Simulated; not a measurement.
# Magnetic state of EuGe3Rh from several starts, part 2 of 2

Aim: find out whether EuGe3Rh carries moments, and which collinear order costs least.

Plane-wave spin-polarised DFT; first run at PBE with U = 6 eV on Eu f; each input names its own settings.

So far. Step 2 (Order 1, typed as ferro +): The run ends ferromagnetic, with moments up to 6.90 μB.

In doubt: couplings from runs with rigid moments are approximate, which bears on exchange couplings and what follows from them.

## (3) Start 2: antiferro q=(0,1/2,0) +−

Level of this step: PBE with U = 6 eV on Eu f; plane-wave spin-polarised DFT, collinear, default PAW files, self-consistent single point.

Wavevectors q are in fractions of the reciprocal vectors of the first cell as typed.

Opposed moments come next; the k mesh has the same density, so that energies compare.

This order needs a doubled cell of 10 atoms.

Contents of input.yaml:

```yaml
crystal:
  lattice:
    - [-2.20491697, 2.20491697, 5.03500191]
    - [4.40983394, -4.40983394, 10.07000382]
    - [2.20491697, 2.20491697, -5.03500191]
  atoms:
    - { symbol: Eu, position: [0.00195683, 0.000978415, 0.0], spin: 7.0 }
    - { symbol: Eu, position: [0.00195683, 0.500978415, 0.0], spin: -7.0 }
    - { symbol: Ge, position: [0.24426867, 0.372134335, 0.5] }
    - { symbol: Ge, position: [0.24426867, 0.872134335, 0.5] }
    - { symbol: Ge, position: [0.74426867, 0.122134335, 0.5] }
    - { symbol: Ge, position: [0.74426867, 0.622134335, 0.5] }
    - { symbol: Ge, position: [0.58653914, 0.29326957, 0.0] }
    - { symbol: Ge, position: [0.58653914, 0.79326957, 0.0] }
    - { symbol: Rh, position: [0.3487667, 0.17438335, 0.0] }
    - { symbol: Rh, position: [0.3487667, 0.67438335, 0.0] }
magnetization:
  spin_polarized: true
kpoints:
  mp_grid: { grid: [14, 7, 14] }
hamiltonian:
  xc: pbe
  hubbard: { sites: [{ species: Eu, l: f, u_eff: 6.0 }] }
scf:
  occupations: { method: fermi_dirac, width: 0.1 }
  lower_state_search: "off"
checkpoint:
  write: ground.run
  compress: false
  write_wavefunctions: false
  write_every: 100000
```

Run with:

```
> dft run input.yaml --threads 4 --pin off --max-ram 8192MiB --backend cpu --events-out ev --progress --plain --runs-dir out
```

Numbers of over 12 decimals in the logs are rounded to 6 here.

What it wrote:

```text
Eu: projections on atomic orbitals take those of the free atom [Kr 4d10] 4f7 5s2 5p6 5d0 6s2, of charge +0.00 (hamiltonian.pseudopotentials.projection_atoms); the dataset's partial waves leave at most 1.0e-3 of an orbital's norm unspanned inside its sphere
Ge: projections on atomic orbitals take those of the free atom [Ar] 3d10 4s2 4p2, of charge +0.00 (hamiltonian.pseudopotentials.projection_atoms); the dataset's partial waves leave at most 1.2e-6 of an orbital's norm unspanned inside its sphere
Rh: projections on atomic orbitals take those of the free atom [Ar 3d10] 4s2 4p6 4d8 5s1, of charge +0.00 (hamiltonian.pseudopotentials.projection_atoms); the dataset's partial waves leave at most 8.9e-6 of an orbital's norm unspanned inside its sphere
Engine: dft, aarch64-unknown-linux-gnu
Pseudopotentials: kind: paw
Pseudopotential: Eu, paw, valence charge 17, recommended cutoff 420 eV (normal), Eu.paw
Pseudopotential: Ge, paw, valence charge 14, recommended cutoff 420 eV (normal), Ge.paw
Pseudopotential: Rh, paw, valence charge 17, recommended cutoff 420 eV (normal), Rh.paw
Functional definition: PBE
  parameter kappa = 0.804
  parameter beta = 0.066725
  exchange = pbe_x(kappa = kappa, mu = beta*pi^2/3)
  correlation = pbe_c(beta = beta)
Crystal: 10 atoms, lattice volume = 195.828 Å³
Basis set: ecut = 420 eV, 3837 PW (Γ)
Bands: 100, of which v1, the nominal top of the filled ones, is band 76 counted from 1 (75 counted from 0)
Symmetry: 2 space group operations
Space group: Cm (ITA 8), of the structure as read, at distance tolerance 5.8e-5 Å
Magnetic group: BNS 8.35 (UNI 42), of the structure as read, at distance tolerance 5.8e-5 Å
k-points: 372 of 1372 (time reversal used)
Non-local potential: Eu, projectors of the file, l = 0: 3, l = 1: 2, l = 2: 2, l = 3: 3
Non-local potential: Ge, projectors of the file, l = 0: 2, l = 1: 2, l = 2: 3, l = 3: 1
Non-local potential: Rh, projectors of the file, l = 0: 3, l = 1: 2, l = 2: 2, l = 3: 1
PAW form: soft (Blöchl's): semilocal exchange-correlation on the pseudo side does not see the compensation charge
PAW one-centre angular grid: Eu, 590 points (default); XC on 64 Gauss nodes
PAW one-centre angular grid: Ge, 590 points (default); XC on 64 Gauss nodes
PAW one-centre angular grid: Rh, 590 points (default); XC on 64 Gauss nodes
Initial density: superposition of atomic densities (chi_scale 0.1, normalization cell)
Starting moments: Σ|m| = 14 μB on 2 of 10 sites
Starting magnetic order: antiferromagnet; a translation exchanges its spin sublattices: spin-degenerate at every k-point
Initial wavefunctions: pseudopotential atomic-orbital guess
Functional: x = pbe(κ = 0.804, μ = 0.219515), c = pbe(β = 0.066725)
iter 1 solved again at ethr=7.15e-3 eV; its pass at ethr=1.00e-1 eV (dr2=1.09e1 eV) is discarded
SCF iter   1: F=—  HF=-56111.199084 eV  |F-HF|=—  |Δ(HF+E_count)|=         —  Δρ=1.85e-1 (↑1.85e-1 ↓1.85e-1)  dr2=1.07e1  dr2_m=5.88e1  M=0.000 μB ∫|m|=15.037 μB  β_m=1.00  ethr=7.15e-3  ⟨swp⟩=3.0  Hψ=170575  notcnv=0
preconditioner: auto → Kerker (q_TF=auto, 2.615 Å⁻¹)  [metal: Δε(μ)=0.001 eV  Ē_g=18.122 eV  σ=0.100 eV  W_gap=0.00  n_scr=60 (ndim 8)  ℏωp=30.5 eV  f_vac=0.000  D(μ)=3.48/eV (n_scr^D=20)]
spin=Collinear: Kerker preconditioning applied to the charge; magnetization (m = ρ↑ − ρ↓) channel mixes plain (no charge-response kernel on spin).
SCF iter   2: F=—  HF=-56097.270646 eV  |F-HF|=—  |Δ(HF+E_count)|=    1.39e1  Δρ=2.94e-2 (↑2.94e-2 ↓2.94e-2)  dr2=2.02e0  dr2_m=1.05e0  M=0.000 μB ∫|m|=14.598 μB  β_m=1.00  ethr=7.06e-3  ⟨swp⟩=6.9  Hψ=98137  notcnv=0  defer=166
SCF iter   3: F=—  HF=-56103.003740 eV  |F-HF|=—  |Δ(HF+E_count)|=    5.73e0  Δρ=1.10e-2 (↑1.10e-2 ↓1.10e-2)  dr2=8.59e-1  dr2_m=4.00e-2  M=0.000 μB ∫|m|=14.434 μB  β_m=1.00  ethr=1.33e-3  ⟨swp⟩=6.8  Hψ=94227  notcnv=0  defer=1508
SCF iter   4: F=—  HF=-56107.886327 eV  |F-HF|=—  |Δ(HF+E_count)|=    4.88e0  Δρ=1.08e-2 (↑1.08e-2 ↓1.08e-2)  dr2=3.29e-1  dr2_m=1.04e-1  M=0.000 μB ∫|m|=14.273 μB  β_m=0.30  ethr=5.65e-4  ⟨swp⟩=7.6  Hψ=114439  notcnv=0  defer=64
iter 5 solved again at ethr=1.15e-5 eV; its pass at ethr=2.17e-4 eV (dr2=1.75e-2 eV) is discarded
SCF iter   5: F=—  HF=-56111.424404 eV  |F-HF|=—  |Δ(HF+E_count)|=    3.54e0  Δρ=3.90e-3 (↑3.90e-3 ↓3.90e-3)  dr2=1.75e-2  dr2_m=2.27e-2  M=0.000 μB ∫|m|=14.334 μB  β_m=1.00  ethr=1.15e-5  ⟨swp⟩=2.4  Hψ=158867  notcnv=0  defer=141
SCF iter   6: F=—  HF=-56112.871046 eV  |F-HF|=—  |Δ(HF+E_count)|=    1.45e0  Δρ=2.01e-3 (↑2.01e-3 ↓2.01e-3)  dr2=8.33e-3  dr2_m=3.82e-3  M=0.000 μB ∫|m|=14.325 μB  β_m=0.30  ethr=1.15e-5  ⟨swp⟩=5.7  Hψ=93021  notcnv=0  defer=214
SCF iter   7: F=—  HF=-56113.674962 eV  |F-HF|=—  |Δ(HF+E_count)|=   8.04e-1  Δρ=1.76e-3 (↑1.76e-3 ↓1.76e-3)  dr2=1.25e-3  dr2_m=5.30e-3  M=0.000 μB ∫|m|=14.317 μB  β_m=0.30  ethr=5.48e-6  ⟨swp⟩=5.4  Hψ=93847  notcnv=0  defer=262
Mixer restart at iter 7: flushing history
spin-set hold released at iteration 7 (site moments contracting): the magnetisation degrees of freedom join the quasi-Newton model from the next iteration; the mixer history was flushed
SCF iter   8: F=—  HF=-56113.969297 eV  |F-HF|=—  |Δ(HF+E_count)|=   2.94e-1  Δρ=1.59e-3 (↑1.59e-3 ↓1.59e-3)  dr2=6.31e-4  dr2_m=4.39e-3  M=0.000 μB ∫|m|=14.317 μB  β_m=0.64  ethr=8.22e-7  ⟨swp⟩=4.5  Hψ=93494  notcnv=0  defer=100
```

The job ended after 4.3 min (4 threads of Arm Neoverse V2, shared host; peak memory 7.6 GiB).

Residual by cycle:

cycle, log10 residual and a bar from the least value:
```
        1        1.0 ##############################
        2        0.3 #########################
        3       -0.1 ######################
        4       -0.5 ###################
        5       -1.8 ##########
        6       -2.1 ########
        7       -2.9 ##
        8       -3.2
```

The run was cut off at its time limit.

After 8 cycles the residual stands at 6.3e-4.

## (4) Start 3: antiferro q=(0,0,1/2) +−

A self-consistent run from these starting moments shows which magnetic state they lead to.

The cell is doubled to 10 atoms to hold this order.

input.yaml, the sections that differ from step 3:

```yaml
crystal:
  lattice:
    - [-2.20491697, 2.20491697, 5.03500191]
    - [2.20491697, -2.20491697, 5.03500191]
    - [4.40983394, 4.40983394, -10.07000382]
  atoms:
    - { symbol: Eu, position: [0.00195683, 0.00195683, 0.0], spin: 7.0 }
    - { symbol: Eu, position: [0.00195683, 0.00195683, 0.5], spin: -7.0 }
    - { symbol: Ge, position: [0.24426867, 0.74426867, 0.25] }
    - { symbol: Ge, position: [0.24426867, 0.74426867, 0.75] }
    - { symbol: Ge, position: [0.74426867, 0.24426867, 0.25] }
    - { symbol: Ge, position: [0.74426867, 0.24426867, 0.75] }
    - { symbol: Ge, position: [0.58653914, 0.58653914, 0.0] }
    - { symbol: Ge, position: [0.58653914, 0.58653914, 0.5] }
    - { symbol: Rh, position: [0.3487667, 0.3487667, 0.0] }
    - { symbol: Rh, position: [0.3487667, 0.3487667, 0.5] }
kpoints:
  mp_grid: { grid: [14, 14, 7] }
# magnetization, hamiltonian, scf, checkpoint: as in step 3
```

What it wrote:

```text
[...]
Crystal: 10 atoms, lattice volume = 195.828 Å³
Basis set: ecut = 420 eV, 3827 PW (Γ)
Bands: 100, of which v1, the nominal top of the filled ones, is band 76 counted from 1 (75 counted from 0)
Symmetry: 4 space group operations
[...]
k-points: 228 of 1372 (time reversal used)
[...]
Starting moments: Σ|m| = 14 μB on 2 of 10 sites
[...]
Free energy (F): -56114.260074 eV
[...]
Internal energy: -56114.144010 eV  (E = F + TS)
E sigma→0 (E₀):  -56114.202042 eV
Entropy (-TS):   -0.116064 eV (-11.606 meV/atom)
Fermi energy:    13.296943 eV
[...]
Occupation matrices written to <dir>
[key lines of the parts left out:]
SCF converged after 16 iterations
Magnetization: 0.0000 μB (76.0000 up, 76.0000 down)
```

Elapsed: 3.3 min, on 4 threads; peak memory 5.7 GiB.

Site moment by atom:

| atom | site moment (μB) |
| --- | --- |
| Eu1 | 6.90 |
| Eu2 | -6.90 |
| Ge3 | 0.00 |
| Ge4 | 0.00 |
| Ge5 | 0.00 |
| Ge6 | 0.00 |
| Ge7 | 0.00 |
| Ge8 | 0.00 |
| Rh9 | -0.01 |
| Rh10 | 0.01 |

The run ends antiferromagnetic, with moments up to 6.90 μB, 0.479 meV an atom below the first run in free energy.

## (5) Start 4: antiferro q=(1/2,1/2,1/2) +−

The density is converged from the given moments; the state reached depends on that start.

This order needs a doubled cell of 10 atoms.

This run holds the same structure in another cell (a 5.922 → 11.845 Å, b 5.922 → 10.070 Å, c 11.845 → 4.410 Å, α 136.3 → 90.0°, β 136.3 → 68.1°, γ 63.5 → 31.8°).

input.yaml, the sections that differ from step 4:

```yaml
crystal:
  lattice:
    - [-4.40983394, 4.40983394, 10.07000382]
    - [0.0, 0.0, 10.07000382]
    - [0.0, 4.40983394, 0.0]
  atoms:
    - { symbol: Eu, position: [0.0, 0.00195683, 0.0], spin: 7.0 }
    - { symbol: Eu, position: [0.5, 0.00195683, 0.0], spin: -7.0 }
    - { symbol: Ge, position: [0.5, 0.74426867, 0.5] }
    - { symbol: Ge, position: [0.0, 0.74426867, 0.5] }
    - { symbol: Ge, position: [0.0, 0.24426867, 0.5] }
    - { symbol: Ge, position: [0.5, 0.24426867, 0.5] }
    - { symbol: Ge, position: [0.0, 0.58653914, 0.0] }
    - { symbol: Ge, position: [0.5, 0.58653914, 0.0] }
    - { symbol: Rh, position: [0.0, 0.3487667, 0.0] }
    - { symbol: Rh, position: [0.5, 0.3487667, 0.0] }
kpoints:
  mp_grid: { grid: [7, 14, 14] }
# magnetization, hamiltonian, scf, checkpoint: as in step 4
```

What it wrote:

```text
[...]
Free energy (F): -56114.260689 eV
[...]
Internal energy: -56114.144582 eV  (E = F + TS)
E sigma→0 (E₀):  -56114.202635 eV
Entropy (-TS):   -0.116106 eV (-11.611 meV/atom)
Fermi energy:    13.294123 eV
[...]
Occupation matrices written to <dir>
[key lines of the parts left out:]
SCF converged after 15 iterations
Magnetization: 0.0000 μB (76.0000 up, 76.0000 down)
```

It took 2.2 min on 4 threads; peak memory 3.8 GiB; 8.8 min of CPU time.

The run ends antiferromagnetic, with moments up to 6.90 μB, 0.540 meV an atom below the first run in free energy.

## (6) Ranking

Lowest of the starts tried; no proof of the ground state. Ranking, by row:

```csv
typed order,final state,order kept,energy over the lowest (meV an atom),energy (meV a magnetic atom),largest moment (μB),net moment (μB a cell),atoms
"antiferro q=(1/2,1/2,1/2) +-",antiferromagnetic,yes,0,0,6.901,0,10
"antiferro q=(0,0,1/2) +-",antiferromagnetic,yes,0.061,0.307,6.903,0,10
ferro +,ferromagnetic,yes,0.54,2.701,6.896,6.991,5
```

## (7) Against a Heisenberg model

Couplings from a run on the lowest state (rigid moments), for some of the shells:

```csv
pair,distance (Å),mean J (meV),range within the shell (meV)
Eu–Eu,4.41,-0.0125,0
Eu–Eu,5.92,-0.0523,0
Eu–Eu,6.24,-0.0725,0
Eu–Eu,8.60,-0.0464,0
Eu–Eu,8.82,0.00877,0
Eu–Eu,9.86,-0.0112,0
Eu–Eu,10.07,0.0292,0
Eu–Eu,10.62,-0.0138,0
```

With E = −Σ J e·e over ordered pairs, summed pair by pair out to 10.99 Å, the orders cost (meV a magnetic atom):

| typed order | self-consistent | from the couplings |
| --- | --- | --- |
| antiferro q=(1/2,1/2,1/2) +- | 0.0 | 0.0 |
| antiferro q=(0,0,1/2) +- | 0.3 | 0.8 |
| ferro + | 2.7 | 2.5 |

## (8) Results

- lowest state found: antiferromagnetic (typed antiferro q=(1/2,1/2,1/2) +−)
- largest site moment in that state: 6.90 μB
- net moment a cell in that state: 0 μB
- next state: antiferromagnetic, 0.307 meV a magnetic atom higher

What this shows: Of the runs that finished, the antiferromagnetic state from the start «antiferro q=(1/2,1/2,1/2) +−» lies lowest, with moments up to 6.90 μB, 0.31 meV a magnetic atom below the next, another antiferromagnetic state. The two lowest states lie so close that the mesh, the functional or spin–orbit coupling could swap them. The moments on Eu change by no more than 1 % between the orders, so they keep their size. A coupling run on the lowest state with moments reads a negative rotation (-0.045 meV a cell at q = (0.14, 0.14, 0.00) of its cell, a point of a coarse mesh), so another order, collinear or not, may lie lower; for orders in the ranking the self-consistent energies outweigh this reading. The couplings rank the orders as the self-consistent runs do; the largest miss is 0.497 meV, on an order at 0.307 meV. Not in the ranking, since the run did not finish: «antiferro q=(0,1/2,0) +−».

To bear in mind: Only free energies at a smearing of 0.1 eV are compared; with states at the Fermi level the differences shift at zero width. Only the starts of this study were tried; further patterns, canted and longer-period orders are not in the ranking. The cell is a computed entry of a database, at its computed volume; whether it is the phase that this substance takes at low temperature was not checked, so the results belong to this structure alone. The program's own search for lower states was off in the run that this rests on. The 4f shell is half filled, so it carries no orbital moment to first order.

[Logs and program files are shortened in this print: banners, set-up blocks, solver, clock and traceback lines can be left out without a mark of their own.]

[Logs are printed without paths, hosts, clocks, repeated set-up lines and the standing remarks that a program may print on its own settings, such as how far it seeks lower states.]

[Hosts, paths, dates, database ids (printed as entryN), source tags and the programs' standing remarks are cut or masked in the printed files.]

[Where a cell is said to come from a database of computed structures, the database is the Materials Project.]
